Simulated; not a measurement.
# Magnetic state of NiHO2 from several starts, part 2 of 2

Aim: find out whether NiHO2 carries moments, and which collinear order costs least.

Plane-wave spin-polarised DFT; first run at PBEsol with U = 6 eV on Ni d; each input names its own settings.

So far. Step 2 (Start 1: ferro +): The run ends ferromagnetic, with moments up to 1.35 μB.

## (3) Order 2, typed as antiferro q=(0,0,1/2) +−

Level of this step: PBEsol with U = 6 eV on Ni d; plane-wave spin-polarised DFT, collinear, default PAW files, self-consistent single point.

Wavevectors q are in fractions of the reciprocal vectors of the first cell as typed.

Now an order with opposed moments, at the same cutoff and smearing.

The shells start from the occupation matrices of the lowest run so far, in the hope that the orders share one orbital state.

This order needs a doubled cell of 8 atoms.

input.yaml

```yaml
crystal:
  lattice:
    - [2.9785592401, 0.0, 0.0]
    - [-1.4892796201, 2.5795079686, 0.0]
    - [0.0, 0.0, 9.1584991662]
  atoms:
    - { symbol: Ni, position: [0.33333333, 0.66666667, 0.0035505], spin: 2.0 }
    - { symbol: Ni, position: [0.33333333, 0.66666667, 0.5035505], spin: -2.0 }
    - { symbol: H, position: [0.66666667, 0.33333333, 0.2217815] }
    - { symbol: H, position: [0.66666667, 0.33333333, 0.7217815] }
    - { symbol: O, position: [0.0, 0.0, 0.395266] }
    - { symbol: O, position: [0.0, 0.0, 0.895266] }
    - { symbol: O, position: [0.66666667, 0.33333333, 0.114417] }
    - { symbol: O, position: [0.66666667, 0.33333333, 0.614417] }
magnetization:
  spin_polarized: true
kpoints:
  mp_grid: { grid: [12, 12, 4] }
hamiltonian:
  xc: pbesol
  hubbard:
    occupation_matrices:
      a0_more:
        matrix:
          - [0.9956, 0.0, 0.0, 0.0, 0.0]
          - [0.0, 0.9399, 0.0, 0.0, -0.0415]
          - [0.0, 0.0, 0.9399, -0.0415, 0.0]
          - [0.0, 0.0, -0.0415, 0.9618, 0.0]
          - [0.0, -0.0415, 0.0, 0.0, 0.9618]
      a0_less:
        matrix:
          - [0.9967, 0.0, 0.0, 0.0, 0.0]
          - [0.0, 0.5029, 0.0, 0.0, -0.3778]
          - [0.0, 0.0, 0.5029, -0.3778, 0.0]
          - [0.0, 0.0, -0.3778, 0.7081, 0.0]
          - [0.0, -0.3778, 0.0, 0.0, 0.7081]
    sites:
      - { site: 0, l: d, u_eff: 6.0, starting_ns: [{ spin: up, occupation_matrix: a0_more }, { spin: down, occupation_matrix: a0_less }] }
      - { site: 1, l: d, u_eff: 6.0, starting_ns: [{ spin: up, occupation_matrix: a0_less }, { spin: down, occupation_matrix: a0_more }] }
scf:
  occupations: { method: fermi_dirac, width: 0.1 }
  lower_state_search: "off"
checkpoint:
  write: ground.run
  compress: false
  write_wavefunctions: false
  write_every: 100000
```

Command:

```sh
$ dft run input.yaml --threads 2 --pin off --max-ram 5120MiB --backend cpu --events-out ev --progress --plain --runs-dir out
```

Numbers of over 12 decimals in the logs are rounded to 6 here.

The log of the run:

```text
[...]
Crystal: 8 atoms, lattice volume = 70.367 Å³
Basis set: ecut = 420 eV, 1351 PW (Γ)
Bands: 41, of which v1, the nominal top of the filled ones, is band 31 counted from 1 (30 counted from 0)
Symmetry: 6 space group operations
[...]
k-points: 69 of 576 (time reversal used)
[...]
Starting moments: Σ|m| = 4 μB on 2 of 8 sites
Starting magnetic order: antiferromagnet; a translation exchanges its spin sublattices: spin-degenerate at every k-point
[...]
SCF iter   1: F=—  HF=-13888.887725 eV  |F-HF|=—  |Δ(HF+E_count)|=         —  Δρ=2.38e-1 (↑2.38e-1 ↓2.38e-1)  dr2=1.05e2  dr2_m=9.14e0  M=0.000 μB ∫|m|=1.587 μB  β_m=0.30  ethr=3.10e-3  ⟨swp⟩=5.4  Hψ=10255  notcnv=0  defer=23
[...]
spin=Collinear: Kerker preconditioning applied to the charge; magnetization (m = ρ↑ − ρ↓) channel mixes plain (no charge-response kernel on spin).
SCF iter   2: F=—  HF=-13878.142235 eV  |F-HF|=—  |Δ(HF+E_count)|=    1.07e1  Δρ=7.67e-2 (↑7.67e-2 ↓7.67e-2)  dr2=8.72e0  dr2_m=6.17e-1  M=0.000 μB ∫|m|=3.092 μB  β_m=0.30  ethr=3.10e-3  ⟨swp⟩=4.0  Hψ=7894  notcnv=0  defer=116
[...]
SCF iter  18: F=-13876.457592 eV  HF=-13876.457592 eV  |F-HF|=8.94e-9  |Δ(HF+E_count)|=   2.92e-8  Δρ=2.37e-6 (↑2.37e-6 ↓2.37e-6)  dr2=1.57e-8  dr2_m=9.35e-10  M=0.000 μB ∫|m|=3.694 μB  ethr=1.61e-10  ⟨swp⟩=2.5  Hψ=5294  notcnv=0
SCF 1 converged in 18 iterations: F = -13876.457592 eV  dr2 = 1.57e-8
[...]
SCF converged after 18 iterations
Magnetization: 0.0000 μB (31.0000 up, 31.0000 down)
Absolute magnetization: 3.6948 μB (∫|ρ↑−ρ↓|, with the PAW one-centre terms)
[...]
Per-site moments (μB) at R_I (Å): [(1.348334, 0.818871), (-1.348334, 0.818871), (0.00264841, 0.405610), (-0.00264841, 0.405610), (0.332180, 0.818871), (-0.332180, 0.818871), (-0.00896608, 0.405610), (0.00896608, 0.405610)]
Free energy (F): -13876.457592 eV
[...]
Internal energy: -13876.359144 eV  (E = F + TS)
E sigma→0 (E₀):  -13876.408368 eV
Entropy (-TS):   -0.098447 eV (-12.306 meV/atom)
Fermi energy:    6.816776 eV
[...]
--- Specified on-site occupations, and those of the state reported ---
  electrons in the specified blocks: 16.4354 specified, 16.4369 found
  site 1 (l=d) ↑: largest change of an orbital's occupation 0.0019; electrons 3.4187 specified, 3.4211 found; spectral distance 0.0020
  site 0 (l=d) ↓: largest change of an orbital's occupation 0.0019; electrons 3.4187 specified, 3.4211 found; spectral distance 0.0020
[...]
Occupation matrices written to <dir>
```

The job ended after 18 s (2 threads of Arm Neoverse V1, shared host; peak memory 0.52 GiB).

Site moment by atom:

```csv
atom,site moment (μB)
Ni1,1.35
Ni2,-1.35
H3,0.00
H4,0.00
O5,0.33
O6,-0.33
O7,-0.01
O8,0.01
```

The run ends antiferromagnetic, with moments up to 1.35 μB, 4.80 meV an atom above the first run in free energy.

## (4) Order 3, typed as antiferro q=(0,1/2,0) +−

A self-consistent run from these starting moments shows which magnetic state they lead to.

The shells start from the occupation matrices of the lowest run so far, in the hope that the orders share one orbital state.

This order needs a doubled cell of 8 atoms.

This run holds the same structure in another cell (b 2.979 → 5.957 Å, c 9.158 → 4.579 Å).

input.yaml, the sections that differ from step 3:

```yaml
crystal:
  lattice:
    - [2.9785592401, 0.0, 0.0]
    - [-2.9785592402, 5.1590159372, 0.0]
    - [0.0, 0.0, 4.5792495831]
  atoms:
    - { symbol: Ni, position: [0.33333333, 0.333333335, 0.007101], spin: 2.0 }
    - { symbol: Ni, position: [0.33333333, 0.833333335, 0.007101], spin: -2.0 }
    - { symbol: H, position: [0.66666667, 0.166666665, 0.443563] }
    - { symbol: H, position: [0.66666667, 0.666666665, 0.443563] }
    - { symbol: O, position: [0.0, 0.0, 0.790532] }
    - { symbol: O, position: [0.0, 0.5, 0.790532] }
    - { symbol: O, position: [0.66666667, 0.166666665, 0.228834] }
    - { symbol: O, position: [0.66666667, 0.666666665, 0.228834] }
kpoints:
  mp_grid: { grid: [12, 6, 8] }
# magnetization, hamiltonian, scf, checkpoint: as in step 3
```

The log of the run:

```text
[...]
Crystal: 8 atoms, lattice volume = 70.367 Å³
Basis set: ecut = 420 eV, 1375 PW (Γ)
Bands: 41, of which v1, the nominal top of the filled ones, is band 31 counted from 1 (30 counted from 0)
Symmetry: 2 space group operations
[...]
k-points: 176 of 576 (time reversal used)
[...]
Starting moments: Σ|m| = 4 μB on 2 of 8 sites
[...]
Free energy (F): -13876.300562 eV
[...]
Internal energy: -13876.157567 eV  (E = F + TS)
E sigma→0 (E₀):  -13876.229064 eV
Entropy (-TS):   -0.142994 eV (-17.874 meV/atom)
Fermi energy:    6.766993 eV
[...]
--- Specified on-site occupations, and those of the state reported ---
  electrons in the specified blocks: 16.4354 specified, 16.4427 found
[...]
Occupation matrices written to <dir>
[key lines of the parts left out:]
SCF converged after 19 iterations
Magnetization: 0.0000 μB (31.0000 up, 31.0000 down)
```

Elapsed: 47 s, on 2 threads; peak memory 0.88 GiB.

Site moment by atom:

```csv
atom,site moment (μB)
Ni1,1.35
Ni2,-1.35
H3,0.00
H4,0.00
O5,0.05
O6,-0.05
O7,0.00
O8,0.00
```

The run ends antiferromagnetic, with moments up to 1.35 μB, 24.4 meV an atom above the first run in free energy.

## (5) Start 4: antiferro q=(0,1/2,1/2) +−

To compare like with like, the orbital state of the lowest run so far is carried over.

This order needs a doubled cell of 8 atoms.

This run holds the same structure in another cell (c 4.579 → 5.463 Å, α 90.0 → 57.0°, β 90.0 → 105.8°).

input.yaml, the sections that differ from step 4:

```yaml
crystal:
  lattice:
    - [2.9785592401, 0.0, 0.0]
    - [-2.9785592402, 5.1590159372, 0.0]
    - [-1.4892796201, 2.5795079686, 4.5792495831]
  atoms:
    - { symbol: Ni, position: [0.33333333, 0.329782835, 0.007101], spin: 2.0 }
    - { symbol: Ni, position: [0.33333333, 0.829782835, 0.007101], spin: -2.0 }
    - { symbol: H, position: [0.66666667, 0.944885165, 0.443563] }
    - { symbol: H, position: [0.66666667, 0.444885165, 0.443563] }
    - { symbol: O, position: [0.0, 0.604734, 0.790532] }
    - { symbol: O, position: [0.0, 0.104734, 0.790532] }
    - { symbol: O, position: [0.66666667, 0.052249665, 0.228834] }
    - { symbol: O, position: [0.66666667, 0.552249665, 0.228834] }
kpoints:
  mp_grid: { grid: [14, 7, 14] }
# magnetization, hamiltonian, scf, checkpoint: as in step 4
```

The log of the run:

```text
[...]
Crystal: 8 atoms, lattice volume = 70.367 Å³
Basis set: ecut = 420 eV, 1359 PW (Γ)
Bands: 41, of which v1, the nominal top of the filled ones, is band 31 counted from 1 (30 counted from 0)
Symmetry: 2 space group operations
[...]
k-points: 372 of 1372 (time reversal used)
[...]
Starting moments: Σ|m| = 4 μB on 2 of 8 sites
[...]
Free energy (F): -13876.309622 eV
[...]
Internal energy: -13876.158159 eV  (E = F + TS)
E sigma→0 (E₀):  -13876.233890 eV
Entropy (-TS):   -0.151463 eV (-18.933 meV/atom)
Fermi energy:    6.781716 eV
[...]
--- Specified on-site occupations, and those of the state reported ---
  electrons in the specified blocks: 16.4354 specified, 16.4414 found
[...]
Occupation matrices written to <dir>
[key lines of the parts left out:]
SCF converged after 21 iterations
Magnetization: 0.0000 μB (31.0000 up, 31.0000 down)
```

Run time: 1.8 min. Hardware: 2 threads; peak memory 1.5 GiB.

The run ends antiferromagnetic, with moments up to 1.35 μB, 23.3 meV an atom above the first run in free energy.

## (6) The states side by side

Lowest of the starts tried; no proof of the ground state. Ranking, by row:

```csv
typed order,final state,order kept,energy over the lowest (meV an atom),energy (meV a magnetic atom),largest moment (μB),net moment (μB a cell),atoms
ferro +,ferromagnetic,yes,0,0,1.352,1,4
"antiferro q=(0,0,1/2) +-",antiferromagnetic,yes,4.805,19.22,1.348,0,8
"antiferro q=(0,1/2,1/2) +-",antiferromagnetic,yes,23.3,93.2,1.354,0,8
"antiferro q=(0,1/2,0) +-",antiferromagnetic,yes,24.43,97.73,1.35,0,8
```

## (7) Against a Heisenberg model

Couplings from a run on the lowest state (constrained moments), the nearest shells, then any above a tenth of the largest J:

```csv
pair,distance (Å),mean J (meV),range within the shell (meV)
Ni–Ni,2.98,8.07,0
Ni–Ni,4.58,0.131,0
Ni–Ni,5.16,0.0300,0
Ni–Ni,5.46,0.332,0
Ni–Ni,5.96,2.29,0
Ni–Ni,6.90,0.395,0.82
Ni–Ni,7.51,0.00222,0
Ni–Ni,7.88,-0.00193,0
```

With E = −Σ J e·e over ordered pairs, summed pair by pair out to 11.67 Å, the orders cost (meV a magnetic atom):

```csv
typed order,self-consistent,from the couplings
ferro +,0.0,0.0
"antiferro q=(0,0,1/2) +-",19.2,17.8
"antiferro q=(0,1/2,1/2) +-",93.2,71.5
"antiferro q=(0,1/2,0) +-",97.7,76.7
```

## (8) Outcome

```yaml
lowest_state_found: ferromagnetic (typed ferro +)
largest_site_moment_in_that_state: 1.35 μB
net_moment_a_cell_in_that_state: 1 μB
next_state: antiferromagnetic, 19.2 meV a magnetic atom higher
```

In words: Of the runs that finished, the ferromagnetic state from the start «ferro +» lies lowest, with moments up to 1.35 μB, 19 meV a magnetic atom below the next, an antiferromagnetic state. The moments on Ni change by no more than 1 % between the orders, so they keep their size. The couplings rank the orders as the self-consistent runs do; the largest miss is 21.7 meV, on an order at 93.2 meV.

To bear in mind: The k meshes of the cells are not all equivalent, which blurs small differences. Only free energies at a smearing of 0.1 eV are compared; with states at the Fermi level the differences shift at zero width. Only 4 distinct end states were reached, which is no proof of the ground state: further patterns and wavevectors are not in the ranking. The cell is a computed entry of a database, at its computed volume; whether it is the phase that this substance takes at low temperature was not checked, so the results belong to this structure alone. This state has no gap, for one spin at least. Whether the real crystal is a metal was not checked: correlation or a distortion that this level or cell lacks can open a gap in such compounds, and a U can create order in a metal.

[Logs and program files are shortened in this print: banners, set-up blocks, solver, clock and traceback lines can be left out without a mark of their own.]

[Logs are printed without paths, hosts, clocks, repeated set-up lines and the standing remarks that a program may print on its own settings, such as how far it seeks lower states.]

[Hosts, paths, dates, database ids (printed as entryN), source tags and the programs' standing remarks are cut or masked in the printed files.]

[Where a cell is said to come from a database of computed structures, the database is the Materials Project.]
